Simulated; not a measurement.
**Si_O in ZrO2 (P2_1/c), charge −2**

One charge state (−2) of a substitutional impurity in ZrO2 (P2_1/c), run in a cell of 96 host atoms with 1 O taken out and 1 Si put in.

Method: plane-wave PAW DFT, r2SCAN and PBEsol; relaxation and single points of a defect supercell at fixed charge in a uniform background.

**1. Starting point**

The cell holds 96 atoms: 32 Zr, 63 O and 1 Si. Cell: a = 10.304 Å, b = 10.454 Å, c = 10.658 Å, α = 90.0°, β = 99.4°, γ = 90.0°. It derives from ZrO2 (space group P2_1/c). Nearest the centre at fractional (0.465, 0.417, 0.578): Si24 at 0.00 Å, Zr14 at 2.05 Å, Zr88 at 2.07 Å, Zr1 at 2.16 Å, O10 at 2.55 Å, O77 at 2.58 Å, O23 at 2.80 Å, O11 at 2.80 Å. The cell carries charge −2.

Screening for the image-charge correction: ε∞ = principal values (4.99, 5.46, 5.48), ε0 = principal values (17.55, 22.75, 24.92), computed on the host (DFPT, PBEsol, on the r2SCAN cell), and a cell off the functional's own equilibrium shifts the ionic part.

The cell's shortest repeat is 10.3 Å.

**2. Relaxing the atoms, r2SCAN**

Each atom starts 0.05 Å or so off its site in a random direction. Forces are taken at one point at (¼, ¼, ¼). The cell holds 2 electrons more than the neutral one, with a uniform background that keeps it neutral on the whole.

Input file qm2.relax/input.yaml:

```yaml
crystal:
  lattice:
    - [5.15224356, 0.0, 0.00176417]
    - [0.0, 5.22701853, 0.0]
    - [-0.87177064, 0.0, 5.25741753]
  atoms:
    - { symbol: Zr, position: [0.7238563, 0.95788826, 0.79024022] }
    - { symbol: Zr, position: [0.7238563, 0.54211174, 0.29024022] }
    - { symbol: Zr, position: [0.2761437, 0.45788826, 0.70975978] }
    - { symbol: Zr, position: [0.2761437, 0.04211174, 0.20975978] }
    - { symbol: O, position: [0.06920479, 0.16631108, 0.84402479] }
    - { symbol: O, position: [0.06920479, 0.33368892, 0.34402479] }
    - { symbol: O, position: [0.55039684, 0.25737204, 0.0220931] }
    - { symbol: O, position: [0.44960316, 0.75737204, 0.4779069] }
    - { symbol: O, position: [0.55039684, 0.24262796, 0.5220931] }
    - { symbol: O, position: [0.44960316, 0.74262796, 0.9779069] }
    - { symbol: O, position: [0.93079521, 0.66631108, 0.65597521] }
    - { symbol: O, position: [0.93079521, 0.83368892, 0.15597521] }
  supercell: [2, 2, 2]
  defects: [{ substitution: { at: 23, symbol: Si } }]
total_charge: -2
basis:
  ecutwfc: 500
  xc_grid: 2
hamiltonian:
  xc: r2scan
  pseudopotentials: { kind: paw, paw: { folder: soft_1 } }
kpoints:
  mp_grid: { grid: [1, 1, 1], shift: [0.25, 0.25, 0.25] }
scf:
  occupations: { method: fixed }
  max_iter: 60
output:
  forces: true
  charged_corrections:
    epsilon: [[5.41, 0.0, 0.17], [0.0, 5.46, 0.0], [0.17, 0.0, 5.06]]
    static_epsilon: [[24.57, 0.0, 1.56], [0.0, 22.75, 0.0], [1.56, 0.0, 17.9]]
relax:
  f_tol: 0.02
  max_steps: 80
  random_displacement: { amplitude: 0.05, seed: 2972 }
checkpoint:
  write: "../qm2.relax.run"
  compress: false
  write_wavefunctions: true
  write_every: 100000
```

Launch:

```
> dft run input.yaml --threads 4 --pin off --max-ram 15073MiB --backend cpu --events-out ev --progress --plain --runs-dir out
```

Numbers of over 12 decimals in the logs are rounded to 6 here.

What it wrote:

```text
[... repeated set-up lines and file paths are left out, and long positions are rounded to six places ...]
Engine: dft, aarch64-unknown-linux-gnu
Pseudopotentials: kind: paw
Pseudopotential: Zr, paw, valence charge 12, recommended cutoff 500 eV (meta_gga), soft_1/Zr.paw
Pseudopotential: O, paw, valence charge 6, recommended cutoff 500 eV (meta_gga), soft_1/O.paw
Pseudopotential: Si, paw, valence charge 4, recommended cutoff 500 eV (meta_gga), soft_1/Si.paw
Functional definition: r2SCAN
  parameter k0 = 0.174
  parameter k1 = 0.065
  parameter a1 = 4.9479
  exchange = r2scan_x(k0 = k0, k1 = k1, a1 = a1)
  correlation = r2scan_c
Crystal: 96 atoms, lattice volume = 1132.759 Å³
Basis set: ecut = 500 eV, 28759 PW (Γ), exchange–correlation on 160×160×160 points (8 copies of the dense FFT grid, shifted against one another)
Bands: 480, of which v1, the nominal top of the filled ones, is band 384 counted from 1 (383 counted from 0)
Symmetry: 1 space group operations
k-points: 1
Non-local potential: Zr, projectors of the file, l = 0: 3, l = 1: 2, l = 2: 2, l = 3: 1
Non-local potential: O, projectors of the file, l = 0: 2, l = 1: 2, l = 2: 1
Non-local potential: Si, projectors of the file, l = 0: 2, l = 1: 2, l = 2: 1
PAW form: soft (Blöchl's): semilocal exchange-correlation on the pseudo side does not see the compensation charge
PAW frozen core: Zr, regenerated for the run's functional (the file was generated under x = pbe(κ = 0.804, μ = 0.219515), c = pbe(β = 0.066725))
PAW frozen core: O, regenerated for the run's functional (the file was generated under x = pbe(κ = 0.804, μ = 0.219515), c = pbe(β = 0.066725))
PAW frozen core: Si, regenerated for the run's functional (the file was generated under x = pbe(κ = 0.804, μ = 0.219515), c = pbe(β = 0.066725))
PAW one-centre angular grid: Zr, 590 points (default); XC on 160 Gauss nodes
PAW one-centre angular grid: O, 302 points (default); XC on 160 Gauss nodes
PAW one-centre angular grid: Si, 302 points (default); XC on 160 Gauss nodes
Initial density: superposition of atomic densities (chi_scale 0.1, normalization cell, long waves kept (reshape's long-wave potential 0.42 eV rms))
Initial wavefunctions: pseudopotential atomic-orbital guess
Functional: x = r2scan, c = r2scan; τ floored in thin density (d = 2e-4 eV/Å³)
SCF iter   1: F=—  HF=-170858.007908 eV  |F-HF|=—  |Δ(HF+E_count)|=         —  Δρ=6.20e-2  dr2=8.64e1  dr2_τ=8.02e0  ethr=3.10e-3  ⟨swp⟩=5.0  Hψ=1589  notcnv=0  defer=93
preconditioner: auto → Resta (q_TF=auto, 2.557 Å⁻¹)  ε∞=3.8  [insulator: Δε(μ)=1.539 eV  Ē_g=17.503 eV  n_scr=316 (ndim 8)  ℏωp=29.1 eV  f_vac=0.000  ε∞_Penn≈3.8]
SCF iter   2: F=—  HF=-170850.439997 eV  |F-HF|=—  |Δ(HF+E_count)|=    7.57e0  Δρ=3.56e-2  dr2=1.65e1  dr2_τ=1.18e0  ethr=3.10e-3  ⟨swp⟩=3.0  Hψ=791  notcnv=0  defer=89
SCF iter   3: F=—  HF=-170852.025748 eV  |F-HF|=—  |Δ(HF+E_count)|=    1.59e0  Δρ=1.32e-2  dr2=2.26e0  dr2_τ=2.19e-1  ethr=2.15e-3  ⟨swp⟩=4.0  Hψ=899  notcnv=0  defer=91
SCF iter   4: F=—  HF=-170851.921341 eV  |F-HF|=—  |Δ(HF+E_count)|=   1.04e-1  Δρ=6.66e-3  dr2=4.48e-1  dr2_τ=5.95e-2  ethr=2.94e-4  ⟨swp⟩=2.0  Hψ=770  notcnv=0  defer=93
SCF iter   5: F=—  HF=-170851.899510 eV  |F-HF|=—  |Δ(HF+E_count)|=   2.18e-2  Δρ=1.55e-3  dr2=3.25e-2  dr2_τ=3.39e-3  ethr=5.83e-5  ⟨swp⟩=2.0  Hψ=710  notcnv=0  defer=94
SCF iter   6: F=—  HF=-170851.903623 eV  |F-HF|=—  |Δ(HF+E_count)|=   4.11e-3  Δρ=8.37e-4  dr2=1.13e-2  dr2_τ=1.03e-3  ethr=4.24e-6  ⟨swp⟩=3.0  Hψ=658  notcnv=0  defer=94
SCF iter   7: F=—  HF=-170851.903961 eV  |F-HF|=—  |Δ(HF+E_count)|=   3.37e-4  Δρ=3.23e-4  dr2=1.87e-3  dr2_τ=1.61e-4  ethr=1.47e-6  ⟨swp⟩=3.0  Hψ=748  notcnv=0  defer=94
SCF iter   8: F=—  HF=-170851.902182 eV  |F-HF|=—  |Δ(HF+E_count)|=   1.78e-3  Δρ=1.10e-4  dr2=1.60e-4  dr2_τ=1.62e-5  ethr=2.43e-7  ⟨swp⟩=3.0  Hψ=741  notcnv=0  defer=90
SCF iter   9: F=—  HF=-170851.902205 eV  |F-HF|=—  |Δ(HF+E_count)|=   2.34e-5  Δρ=4.27e-5  dr2=2.35e-5  dr2_τ=2.86e-6  ethr=2.08e-8  ⟨swp⟩=3.0  Hψ=747  notcnv=0  defer=90
SCF iter  10: F=-170851.902207 eV  HF=-170851.902207 eV  |F-HF|=2.30e-7  |Δ(HF+E_count)|=   1.63e-6  Δρ=1.32e-5  dr2=1.92e-6  dr2_τ=2.12e-7  ethr=1.30e-9  ⟨swp⟩=5.0  Hψ=1370  notcnv=0
SCF 1 converged in 10 iterations: F = -170851.902207 eV  dr2 = 1.92e-6
  greatest PAW one-centre occupation: 1.006 electrons in one spin orbital (limit 2), on the Zr atom at site 87 (counted from 0), in its partial waves of l = 0
relax step   1: F+E_penalty+E_count = -170851.90220675 eV  Δ(F+E_penalty+E_count) = +0.000e0 eV  max|allowed force component| = 7.309e0 eV/Å  Δτ_max = 0.0000 Å  (10 SCF iters, dr2 threshold 1.00e-5 eV, accepted)
[... the SCF cycles and remarks between the steps are left out from here to the last step ...]
relax step   2: F+E_penalty+E_count = -170856.44954950 eV  Δ(F+E_penalty+E_count) = -4.547e0 eV  max|allowed force component| = 2.196e0 eV/Å  Δτ_max = 0.1948 Å  (6 SCF iters, dr2 threshold 1.00e-4 eV, accepted)
relax step   3: F+E_penalty+E_count = -170858.43884501 eV  Δ(F+E_penalty+E_count) = -1.989e0 eV  max|allowed force component| = 1.218e0 eV/Å  Δτ_max = 0.1957 Å  (7 SCF iters, dr2 threshold 1.00e-4 eV, accepted)
relax step   4: F+E_penalty+E_count = -170858.99394132 eV  Δ(F+E_penalty+E_count) = -5.551e-1 eV  max|allowed force component| = 7.816e-1 eV/Å  Δτ_max = 0.1950 Å  (6 SCF iters, dr2 threshold 1.00e-4 eV, accepted)
relax step   5: F+E_penalty+E_count = -170859.40638901 eV  Δ(F+E_penalty+E_count) = -4.124e-1 eV  max|allowed force component| = 6.382e-1 eV/Å  Δτ_max = 0.2000 Å  (6 SCF iters, dr2 threshold 1.00e-4 eV, accepted)
relax step   6: F+E_penalty+E_count = -170859.71272134 eV  Δ(F+E_penalty+E_count) = -3.063e-1 eV  max|allowed force component| = 2.446e-1 eV/Å  Δτ_max = 0.1905 Å  (6 SCF iters, dr2 threshold 1.00e-4 eV, accepted)
relax step   7: F+E_penalty+E_count = -170859.84545353 eV  Δ(F+E_penalty+E_count) = -1.327e-1 eV  max|allowed force component| = 2.541e-1 eV/Å  Δτ_max = 0.2000 Å  (7 SCF iters, dr2 threshold 8.79e-6 eV, accepted)
relax step   8: F+E_penalty+E_count = -170859.88300360 eV  Δ(F+E_penalty+E_count) = -3.755e-2 eV  max|allowed force component| = 1.596e-1 eV/Å  Δτ_max = 0.0800 Å  (6 SCF iters, dr2 threshold 9.49e-6 eV, accepted)
relax step   9: F+E_penalty+E_count = -170859.89252763 eV  Δ(F+E_penalty+E_count) = -9.524e-3 eV  max|allowed force component| = 1.091e-1 eV/Å  Δτ_max = 0.0415 Å  (6 SCF iters, dr2 threshold 1.00e-5 eV, accepted)
relax step  10: F+E_penalty+E_count = -170859.89807939 eV  Δ(F+E_penalty+E_count) = -5.552e-3 eV  max|allowed force component| = 6.636e-2 eV/Å  Δτ_max = 0.0111 Å  (5 SCF iters, dr2 threshold 4.69e-6 eV, accepted)
relax step  11: F+E_penalty+E_count = -170859.89654077 eV  Δ(F+E_penalty+E_count) = +1.539e-3 eV  max|allowed force component| = 1.965e-1 eV/Å  Δτ_max = 0.0232 Å  (6 SCF iters, dr2 threshold 1.63e-6 eV, rejected (line search))
relax step  12: F+E_penalty+E_count = -170859.90003483 eV  Δ(F+E_penalty+E_count) = -1.955e-3 eV  max|allowed force component| = 2.797e-2 eV/Å  Δτ_max = 0.0114 Å  (7 SCF iters, accepted)
SCF iter   1: F=—  HF=-170859.894962 eV  |F-HF|=—  |Δ(HF+E_count)|=         —  Δρ=6.20e-4  dr2=7.04e-3  dr2_τ=4.03e-2  ethr=1.04e-5  ⟨swp⟩=5.0  Hψ=1039  notcnv=0  defer=94
SCF iter   2: F=—  HF=-170859.902340 eV  |F-HF|=—  |Δ(HF+E_count)|=   7.38e-3  Δρ=3.07e-4  dr2=9.24e-4  dr2_τ=8.49e-5  ethr=9.16e-7  ⟨swp⟩=2.0  Hψ=895  notcnv=0  defer=94
SCF iter   3: F=—  HF=-170859.902313 eV  |F-HF|=—  |Δ(HF+E_count)|=   2.75e-5  Δρ=1.05e-4  dr2=1.04e-4  dr2_τ=1.23e-5  ethr=1.20e-7  ⟨swp⟩=3.0  Hψ=770  notcnv=0  defer=91
SCF iter   4: F=—  HF=-170859.902343 eV  |F-HF|=—  |Δ(HF+E_count)|=   2.97e-5  Δρ=3.68e-5  dr2=1.18e-5  dr2_τ=1.66e-6  ethr=1.35e-8  ⟨swp⟩=3.0  Hψ=771  notcnv=0  defer=91
SCF iter   5: F=—  HF=-170859.900533 eV  |F-HF|=—  |Δ(HF+E_count)|=   1.81e-3  Δρ=1.38e-5  dr2=1.65e-6  dr2_τ=1.90e-7  ethr=1.54e-9  ⟨swp⟩=2.0  Hψ=643  notcnv=0  defer=91
SCF iter   6: F=—  HF=-170859.900534 eV  |F-HF|=—  |Δ(HF+E_count)|=   4.41e-7  Δρ=3.44e-6  dr2=1.11e-7  dr2_τ=1.04e-8  ethr=2.15e-10  ⟨swp⟩=2.0  Hψ=768  notcnv=0  defer=91
SCF iter   7: F=-170859.900534 eV  HF=-170859.900534 eV  |F-HF|=2.04e-8  |Δ(HF+E_count)|=   4.41e-8  Δρ=1.93e-6  dr2=3.48e-8  dr2_τ=4.13e-9  ethr=1.30e-11  ⟨swp⟩=5.0  Hψ=1447  notcnv=0
SCF 13 converged in 7 iterations: F = -170859.900534 eV  dr2 = 3.48e-8
relax step  13: F+E_penalty+E_count = -170859.90053369 eV  Δ(F+E_penalty+E_count) = -4.989e-4 eV  max|allowed force component| = 1.302e-2 eV/Å  Δτ_max = 0.0151 Å  (7 SCF iters, accepted)
NSCF: frozen V_eff on 1 k-points
the band table was solved once a step of the walk had ended and its energy, with any forces and stress, was formed, with the checks that follow a solve (1996 applications of the Hamiltonian). They found nothing against the state; [...]
iter 1 solved again at ethr=4.55e-12 eV; its pass at ethr=3.10e-3 eV (dr2=3.49e-8 eV) is discarded
SCF iter   1: F=—  HF=-170859.900534 eV  |F-HF|=—  |Δ(HF+E_count)|=         —  Δρ=1.93e-6  dr2=3.48e-8  dr2_τ=4.13e-9  ethr=4.55e-12  ⟨swp⟩=2.0  Hψ=1705  notcnv=0
SCF iter   2: F=-170859.900534 eV  HF=-170859.900534 eV  |F-HF|=1.05e-9  |Δ(HF+E_count)|=   3.70e-9  Δρ=5.55e-7  dr2=4.04e-9  dr2_τ=8.53e-10  ethr=4.54e-12  ⟨swp⟩=4.0  Hψ=1164  notcnv=0
SCF 14 converged in 2 iterations: F = -170859.900534 eV  dr2 = 4.04e-9
NSCF: frozen V_eff on 1 k-points
the band table was solved once a step of the walk had ended and its energy, with any forces and stress, was formed, with the checks that follow a solve (1354 applications of the Hamiltonian). They found nothing against the state; [...]
SCF converged after 2 iterations
Free energy (F): -170859.900534 eV
Harris-Foulkes:  -170859.900534 eV  (|F-HF|=1.05e-9)
Internal energy: -170859.900534 eV  (E = F + TS)
E sigma→0 (E₀):  -170859.900534 eV
Fermi energy:    12.925826 eV
--- Per-component energies (eV) ---
  E_band       = -3523.686101
  E_kinetic    = 20961.463271
  E_local      = -39738.655387  (includes V_loc(G=0)·N_el)
  E_nonlocal   = 5582.602733
  E_hartree    = 13921.136613
  E_xc         = -9391.105967
  E_vxc        = -13094.837809  (∫ρ·V_xc dr)
  E_paw        = -106279.696517  (= ΣΔE_a)
  E_vpaw       = -5874.372247  (= ΣTr[D̂ρ^β])
  E_aug_tail   = 0.016814  (compensation charges beyond the density's cutoff)
  E_vtau       = 797.824648  (kinetic-family band-sum trace: ∫τ·v_τ [+ j·A + Jᵃ·Aᵃ] dr)
  E_ewald      = -55908.301632
  E_core_change = -7.360462  (= ΣΔE_core)
  E_smearing   = -0.000000  (= −TS)
  E_closure    = 0.000000  (closes the sum)
  E_deformation_potential = -40.530405  (in the stress; not in F)
  Σ components = -170859.900534   (vs F -170859.900534, Δ=0.00e0)
--- Forces (eV/Å), atoms counted from 1 ---
  atom   1  Zr    -0.00204976     0.00583813    -0.00544757
  atom   2  Zr    -0.00751744     0.00375943     0.00075679
  [... 7 atoms left out ...]
  atom  10  O      0.00299305     0.00061753     0.00188233
  atom  11  O      0.00547823    -0.00379232    -0.00277014
  [... 2 atoms left out ...]
  atom  14  Zr     0.00406923     0.00754924     0.00965477
  [... 8 atoms left out ...]
  atom  23  O     -0.00212199    -0.00345431     0.00199356
  atom  24  Si     0.00923678     0.00708140    -0.00988064
  [... 41 atoms left out ...]
  atom  66  O     -0.00307095     0.00594438    -0.00170250
  [... 10 atoms left out ...]
  atom  77  O      0.00018121     0.00084791    -0.00083941
  [... 10 atoms left out ...]
  atom  88  Zr    -0.00186142     0.00171690     0.00219432
  [... 1 atom left out ...]
  atom  90  O     -0.01029751    -0.00588298     0.00179834
  [... 6 atoms left out ...]
  max |Σ_I F_I| component: 1.20e-3 eV/Å
--- Charged-cell corrections in eV (Makov–Payne, q = -2.000 e, ε = [[24.570, 0.000, 1.560], [0.000, 22.750, 0.000], [1.560, 0.000, 17.900]]) ---
  F (periodic)     = -170859.900534  (uncorrected; the corrections below are reported, never added to it)
  E_corr1          = +0.361692  (monopole, q²α_M/2ε̄L, of the cell on which ε is isotropic)
  F Makov-Payne    = -170859.538842  (F + E_corr1; no measured alignment; for a localised charge, not one spread in a band: unchecked)
  no potential alignment in this run, which stands beside a crystal: run the host's input off dft write-host-input, and read the two finished runs by dft place-levels (neither reads a slab, a wire or a sheet, whose cell leaves a vacuum)
--- Band table (eV) ---
  k-point 0: bands = ["-39.0092", "-38.9899", "-38.9750", "-38.9603", [... 472 left out ...] "17.5534", "17.6092", "17.6474", "17.6746"]
--- Relaxed structure (13 steps of the walk, 12 accepted, 0 SCFs on fresh bases) ---
  F+E_penalty+E_count = -170859.90053369 eV   max|allowed force component| = 1.302e-2 eV/Å
  atoms:
    - { symbol: Zr, position: [0.363103, 0.483133, 0.395819] }
    - { symbol: Zr, position: [0.361615, 0.272832, 0.143061] }
    [... 7 atoms left out ...]
    - { symbol: O, position: [0.218491, 0.364887, 0.483639] }
    - { symbol: O, position: [0.463212, 0.330072, 0.332547] }
    [... 2 atoms left out ...]
    - { symbol: Zr, position: [0.347909, 0.258857, 0.650981] }
    [... 8 atoms left out ...]
    - { symbol: O, position: [0.449137, 0.301649, 0.856749] }
    - { symbol: Si, position: [0.434691, 0.481244, 0.647758] }
    [... 41 atoms left out ...]
    - { symbol: O, position: [0.532019, 0.172608, 0.670067] }
    [... 10 atoms left out ...]
    - { symbol: O, position: [0.542665, 0.575326, 0.416265] }
    [... 10 atoms left out ...]
    - { symbol: Zr, position: [0.657040, 0.524136, 0.605473] }
    [... 1 atom left out ...]
    - { symbol: O, position: [0.573971, 0.708224, 0.656462] }
    [... 6 atoms left out ...]
```

It took 8.9 min on 4 threads of Arm Neoverse V2, shared host; peak memory 4.2 GiB; 34 min of CPU time.

Relaxation path:

```tsv
step	energy less that of the first step (eV)	largest force component (eV/Å)
1	0.0000	7.3086
2	-4.5473	2.1958
3	-6.5366	1.2177
4	-7.0917	0.7816
5	-7.5042	0.6382
6	-7.8105	0.2446
7	-7.9432	0.2541
8	-7.9808	0.1596
9	-7.9903	0.1091
10	-7.9959	0.0664
11	-7.9943	0.1965
12	-7.9978	0.0280
13	-7.9983	0.0130
```

Relaxation step 11 was tried and not accepted.

The atoms that moved most (Å, from the sites as typed, ahead of the random displacement, the mean shift of all atoms taken out):

```tsv
atom	dx	dy	dz	length
Si24	-0.436	0.676	0.733	1.088
O90	0.435	0.435	-0.164	0.637
O23	-0.216	-0.327	0.302	0.494
O43	-0.113	0.140	-0.158	0.240
O20	-0.186	-0.096	0.041	0.214
Zr14	-0.153	-0.125	0.061	0.206
Zr38	0.144	-0.142	-0.020	0.204
Zr88	0.197	0.035	0.006	0.200
```

The largest force component ends at 0.0130 eV/Å, within the tolerance of 0.02 eV/Å. The energy fell by 8.00 eV, counted from the randomly displaced start.

Neighbours of Si24 at the end:

```tsv
atom	distance (Å)
Zr88	2.448
Zr14	2.493
Zr1	2.666
O45	2.723
O90	2.767
Zr13	2.768
O43	2.771
O10	2.869
O23	2.898
```

[end of part 1 of 2]

[Logs are printed without paths, hosts, clocks, repeated set-up lines and the standing remarks that a program may print on its own settings, such as how far it seeks lower states.]

[Hosts, paths, dates, database ids (printed as entryN), source tags and the programs' standing remarks are cut or masked in the printed files.]

[A defect's name tells the site on which it was built; relaxed atoms can leave that site.]

[For some hosts the program warned that the k-mesh of the response run may be too coarse for force constants and the static dielectric constant; such warnings are not shown here.]
